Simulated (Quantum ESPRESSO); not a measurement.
# Y L₃ ELNES/XANES of YB2 (P6/mmm) from DFT, part 2 of 4

What does one-electron theory with a core hole give for the Y L₃ edge of YB2 (P6/mmm)?

Quantum ESPRESSO 7.5; X-ray absorption near-edge structure, plane-wave PAW LDA, one-electron final states by a Lanczos continued fraction.

So far. Step 2 (Ground state of the crystal): The mesh shows no gap, so the system is treated as a metal and the core electron is put at the Fermi level (neutral cell). Step 3 (Spectrum without a core hole, Y atom 1): Main maxima below 30 eV (height): 6.8 eV (2.12) and 27.0 eV (0.72). At an L edge the dipole rule selects empty d (and weakly s) states on the absorber, and the strong line at the onset measures the empty part of its d band.

**5. The atom with a core hole**

Level of this step: all-electron atom with a core hole and its PAW potential, LDA, scalar-relativistic (Quantum ESPRESSO).

The frozen core must hold the hole, so the absorber gets a data set of its own.

Contents of Y.lda-spn-kjpaw-2pch.ld1.in:

```
&input
   title='Y', zed=39., rel=1, iswitch=3, dft='PZ',
   config='1s2 2s2 2p5 3s2 3p6 3d10 4s2 4p6 5s2 5p0 4d2'
/
&inputp
   file_pseudopw='Y.lda-spn-kjpaw-2pch.UPF', author='',
   lpaw=.true.,
   pseudotype=3,
   lloc=-1,
   rcloc=1.6,
   which_augfun='PSQ',
   rmatch_augfun_nc=.true.,
   nlcc=.true.,
   new_core_ps=.true.,
   rcore=1.2,
   tm=.true.,
   zval=12,
   lgipaw_reconstruction=.true., use_paw_as_gipaw=.true.
/
6
4S  1  0  2.00  0.00  1.08  1.40  0.0
5S  2  0  2.00  0.00  1.08  1.40  0.0
4P  2  1  6.00  0.00  1.17  1.60  0.0
5P  3  1  0.00  0.00  1.17  1.60  0.0
4D  3  2  2.00  0.00  1.08  1.80  0.0
4D  3  2  0.00  0.50  1.08  1.80  0.0
```

Launch:

```
$ ld1.x < Y.lda-spn-kjpaw-2pch.ld1.in > Y.lda-spn-kjpaw-2pch.ld1.out
```

The program printed:

```text
     [... banner and references ...]
PAW data will be used for GIPAW calculation
     --------------------------- All-electron run ----------------------------

     Y
     scalar relativistic calculation

     atomic number is 39.00
     dft =PZ   lsd =0 sic =0 latt =0  beta=0.20 tr2=1.0E-14
     Exchange-correlation= PZ
                           (   1   1   0   0   0   0   0)
     mesh =1223 r(mesh) = 100.62879 a.u. xmin = -7.00 dx = 0.01250
     1 Ry =  13.60569312 eV, c = 137.03599908

     n l     nl                  e(Ry)          e(Ha)          e(eV)
     1 0     1S 1( 2.00)     -1248.0825      -624.0413    -16981.0280
     2 0     2S 1( 2.00)      -175.5215       -87.7608     -2388.0921
     2 1     2P 1( 5.00)      -157.7862       -78.8931     -2146.7910
[...]
3 2     3D 1(10.00)       -13.0458        -6.5229      -177.4968
[...]
final scf error:  1.2E-16 reached in  37 iterations

     Etot =   -6608.643054 Ry,   -3304.321527 Ha,  -89915.169350 eV

     Ekin =    6785.697014 Ry,    3392.848507 Ha,   92324.111202 eV
     Encl =  -15880.167733 Ry,   -7940.083866 Ha, -216060.688915 eV
     Eh   =    2689.659456 Ry,    1344.829728 Ha,   36594.681158 eV
     Exc  =    -203.831791 Ry,    -101.915895 Ha,   -2773.272796 eV

     normalization and overlap integrals

     s(1S/1S) =  1.000000  <r> =   0.0381  <r2> =    0.0020  r(max) =   0.0247
     s(1S/2S) = -0.007730
     s(1S/3S) = -0.003100
     s(1S/4S) = -0.001233
[...]
s(2S/2S) =  1.000000  <r> =   0.1663  <r2> =    0.0326  r(max) =   0.1404
[...]
s(2P/2P) =  1.000000  <r> =   0.1444  <r2> =    0.0255  r(max) =   0.1121
     s(2P/3P) = -0.001534
     s(2P/4P) = -0.000532
     s(2P/5P) = -0.000128
[...]
Encl =  -15880.167733 Ry,   -7940.083866 Ha, -216060.688915 eV
     Eh   =    2689.659456 Ry,    1344.829728 Ha,   36594.681158 eV
     Exc  =    -203.831791 Ry,    -101.915895 Ha,   -2773.272796 eV

     normalization and overlap integrals

[...]
s(3S/5S) = -0.000138
[...]
s(3P/5P) = -0.000088
     s(3D/3D) =  1.000000  <r> =   0.4522  <r2> =    0.2472  r(max) =   0.3452
     s(3D/4D) = -0.000185
     s(4S/4S) =  1.000000  <r> =   1.2279  <r2> =    1.7121  r(max) =   1.0903
     s(4S/5S) = -0.000075
     s(4P/4P) =  1.000000  <r> =   1.3796  <r2> =    2.1884  r(max) =   1.1900
     s(4P/5P) = -0.000046
     s(5S/5S) =  1.000000  <r> =   3.7456  <r2> =   16.0243  r(max) =   3.1548
     s(5P/5P) =  1.000000  <r> =   5.0986  <r2> =   30.1360  r(max) =   4.1534
     s(4D/4D) =  1.000000  <r> =   2.2513  <r2> =    6.3292  r(max) =   1.5864

     ------------------------ End of All-electron run ------------------------

     ---------------------- Testing the pseudopotential ----------------------

     Y
     scalar relativistic calculation

     atomic number is 39.00   valence charge is 12.00
     dft = SLA  PZ   NOGX NOGC   lsd =0 sic =0 latt =0  beta=0.20 tr2=1.0E-14
     mesh =1223 r(mesh) = 100.62879 xmin = -7.00 dx = 0.01250

     n l     nl             e AE (Ry)        e PS (Ry)    De AE-PS (Ry)
[...]
3 1     5P   1( 0.00)       -0.11376       -0.11375       -0.00000
     3 2     4D   1( 2.00)       -0.29411       -0.29410       -0.00001

     eps = 1.1E-16  iter =  6

     Etot =   -6608.643054 Ry,   -3304.321527 Ha,  -89915.169350 eV
     Etotps =  -282.145005 Ry,    -141.072502 Ha,   -3838.778348 eV

     Ekin =     136.506926 Ry,      68.253463 Ha,    1857.271349 eV
     Encl =    -288.438366 Ry,    -144.219183 Ha,   -3924.403896 eV
     Ehrt =      73.618399 Ry,      36.809199 Ha,    1001.629343 eV
     Ecxc =    -203.831964 Ry,    -101.915982 Ha,   -2773.275144 eV
     (Ecc =      -4.782890 Ry,      -2.391445 Ha,     -65.074540 eV)

     ---------------------- End of pseudopotential test ----------------------
```

Run time: 1.1 s. Hardware: 1 MPI rank of Intel Xeon Platinum 8259CL at 2.50GHz (Skylake/Cascade Lake), shared host; peak memory 0.13 GiB.

**6. Supercell with XCH, Y atom 1**

The holes are 5.7 Å apart. The excited electron is kept in the cell, where it fills the lowest empty states and screens the hole.

Contents of scf.in:

```
&control
   calculation='scf', prefix='x', pseudo_dir='../pp', outdir='tmp', tprnfor=.true.
/
&system
   ibrav=0, nat=18, ntyp=3, nbnd=64
   ecutwfc=43, ecutrho=420
   occupations='smearing', smearing='mv', degauss=0.015
/
&electrons
   conv_thr=1.8e-07, electron_maxstep=120
   mixing_beta=0.5
/
ATOMIC_SPECIES
Y0 1.0 Y.lda-spn-kjpaw-2pch.UPF
Y 1.0 Y.lda-spn-kjpaw.UPF
B 1.0 B.lda-n-kjpaw.UPF
CELL_PARAMETERS angstrom
  -4.95630000 2.86152114 0.00000000
  -4.95630000 -2.86152114 0.00000000
  0.00000000 0.00000000 7.69300000
ATOMIC_POSITIONS crystal
Y0   0.00000000 0.00000000 0.00000000
Y    0.33333333 0.33333333 0.00000000
Y    0.00000000 0.00000000 0.50000000
Y    0.66666667 0.66666667 0.00000000
Y    0.33333333 0.33333333 0.50000000
Y    0.66666667 0.66666667 0.50000000
B    0.00000000 0.66666667 0.25000000
B    0.33333333 0.00000000 0.25000000
B    0.00000000 0.66666667 0.75000000
B    0.66666667 0.33333333 0.25000000
B    0.33333333 0.00000000 0.75000000
B    0.66666667 0.33333333 0.75000000
B    0.33333333 0.66666667 0.25000000
B    0.66666667 0.00000000 0.25000000
B    0.33333333 0.66666667 0.75000000
B    0.00000000 0.33333333 0.25000000
B    0.66666667 0.00000000 0.75000000
B    0.00000000 0.33333333 0.75000000
K_POINTS automatic
5 5 4 0 0 0
```

Launch:

```
$ OMP_NUM_THREADS=1 mpirun --oversubscribe --bind-to none -np 4 pw.x -nk 4 -in scf.in > scf.out
```

The program printed:

```text
     [... banner and references ...]
[banner, memory and clock lines left out]
using ibrav=0 with symmetry is DISCOURAGED, use correct ibrav instead

     G-vector sticks info

     bravais-lattice index     =            0
     lattice parameter (alat)  =      10.8150  a.u.
     unit-cell volume          =    1472.5731 (a.u.)^3
     number of atoms/cell      =           18
     number of atomic types    =            3
     number of electrons       =       103.00
     number of Kohn-Sham states=           64
     kinetic-energy cutoff     =      43.0000  Ry
     charge density cutoff     =     420.0000  Ry
     scf convergence threshold =      1.8E-07
     mixing beta               =       0.5000
     number of iterations used =            8  plain     mixing
     Exchange-correlation= SLA  PZ   NOGX NOGC
                           (   1   1   0   0   0   0   0)

     celldm(1)=  10.814983  celldm(2)=   0.000000  celldm(3)=   0.000000
     celldm(4)=   0.000000  celldm(5)=   0.000000  celldm(6)=   0.000000

     crystal axes: (cart. coord. in units of alat)
               a(1) = (  -0.866025   0.500000   0.000000 )
               a(2) = (  -0.866025  -0.500000   0.000000 )
               a(3) = (   0.000000   0.000000   1.344215 )

     reciprocal axes: (cart. coord. in units 2 pi/alat)
               b(1) = ( -0.577350  1.000000  0.000000 )
               b(2) = ( -0.577350 -1.000000  0.000000 )
               b(3) = (  0.000000  0.000000  0.743929 )

     ../pp/Y.lda-spn-kjpaw-2pch.UPF
     Pseudo is Projector augmented-wave + core cor, Zval = 12.0
     Shape of augmentation charge: PSQ
[...]
iteration # 10     ecut=    43.00 Ry     beta= 0.50
     Davidson diagonalization with overlap
     ethr =  1.36E-09,  avg # of iterations =  2.1

     End of self-consistent calculation

          k = 0.0000 0.0000 0.0000 (  7027 PWs)   bands (ev):

   -34.8077 -29.0814 -28.9562 -28.9527 -28.8923 -28.8587 -13.9818 -13.8535
   -13.8535  -9.5350  -9.4981  -9.4981  -9.4420  -9.4420  -9.3749  -9.3749
    -9.2622  -9.2273  -9.0998  -9.0170  -8.8798  -8.8798  -8.7280  -8.7280
[...]
11.1073  11.1532  11.1532  12.1923  12.1923  14.1548  14.1548  14.2766
    14.2766  14.5672  15.0131  15.0131  15.0839  15.0839  16.3579  16.9883

     [... bands of 14 further k-points ...]

     the Fermi energy is    11.9087 ev

!    total energy              =   -1789.77217614 Ry
     total all-electron energy =    -41016.837827 Ry
     estimated scf accuracy    <       0.00000011 Ry
     smearing contrib. (-TS)   =      -0.00205675 Ry
     internal energy E=F+TS    =   -1789.77011938 Ry

     The total energy is F=E-TS. E is the sum of the following terms:
     one-electron contribution =     -15.14704667 Ry
     hartree contribution      =      65.92611814 Ry
     xc contribution           =    -142.53877393 Ry
     ewald contribution        =    -488.32680476 Ry
     one-center paw contrib.   =   -1209.68361217 Ry

     convergence has been achieved in  10 iterations

     Forces acting on atoms (cartesian axes, Ry/au):

     atom    1 type  1   force =     0.00000000    0.00000000    0.00000000
     atom    2 type  2   force =     0.00000000   -0.00000000    0.00000000
     atom    3 type  2   force =    -0.00000000    0.00000000   -0.00000000
[...]
atom   17 type  3   force =    -0.01039727    0.00600287    0.01035514
     atom   18 type  3   force =     0.01039727    0.00600287    0.01035514

     Total force =     0.054922     Total SCF correction =     0.000201

     XML data file, charge density, pseudopotentials, collected wavefunctions
```

The job ended after 60 s (4 MPI ranks; peak memory 0.38 GiB).

Energy with the hole: -558062.508 eV, cores included.

(Continued in part 3 of 4.)

[Banner, clock and machine lines of the logs are left out without a mark of their own.]

[Logs are printed without paths, hosts, clocks, repeated set-up lines and the standing remarks that a program may print on its own settings, such as how far it seeks lower states.]

[Hosts, paths, dates, database ids (printed as entryN), source tags and the programs' standing remarks are cut or masked in the printed files.]

[Lists of maxima count a maximum above −3 eV only where it reaches 4 % of the highest in the window and stands out from its surroundings by 2 % of it (1.5 % where it reaches 55 %); shoulders and weaker maxima are passed over, and of the rest the first, up to two pre-edge ones and the few strongest are named.]
